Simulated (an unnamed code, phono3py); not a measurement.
```
! title: NaCl (Fm-3m): lattice thermal conductivity
! method: DFT LDA, scalar-relativistic, plane waves, PAW; PAW set soft_1
! program: unnamed code
! settings of one run: cutoff 420 eV, 6×6×6 k-mesh, fixed occupations, search for lower states off, third order supercell 3×3×3, pair cutoff 4.882 Å, distances inside cutoff 3, atoms in the supercell 54, q-mesh of the transport sums 19×19×19, isotopes natural, dipole term asked on, 6×6×6 q-mesh, PAW set soft 1
! cost: 6 runs, 20 min in all on 8 threads of Arm Neoverse V2, shared host (the runs of this entry)
! notes: The database entry behind the starting cell differs from later determinations by our own check (an axis about 0.4 % short against later determinations). The program’s warnings: rigid motions undeclared and third order batch solves more supercells. A measured thermal conductivity near room temperature is 7.1 W/m/K (arXiv:1611.05714); the calculated 11.1 W/m/K differs by +57 %. The relaxed cell is 8 % smaller in volume than the database cell, which stiffens most phonons and usually raises κ; no run here tested that. Four-phonon, defect and boundary scattering, which are left out, would lower the calculated value; [rest of the remark cut]
! highest frequency: 269.7 cm⁻¹
! Debye temperature from the second moment: 302 K
! κ at 300 K (relaxation time): 9.305 W/m/K
! κ at 300 K (full solution): 11.14 W/m/K
! mean free path at half of κ: 13 nm
! share of κ above the three lowest branches: 0.107
CELL_PARAMETERS angstrom
0.00000 2.73224 2.73224
2.73224 0.00000 2.73224
2.73224 2.73224 0.00000
ATOMIC_POSITIONS crystal
Na 0.00000 0.00000 0.00000
Cl 0.50000 0.50000 0.50000
```

[Logs are printed without paths, hosts, clocks, repeated set-up lines and the standing remarks that a program may print on its own settings, such as how far it seeks lower states.]

[Hosts, paths, dates, database ids (printed as entryN), source tags and the programs' standing remarks are cut or masked in the printed files.]

[A step with changed settings may run another functional than the one named; its input shows which.]
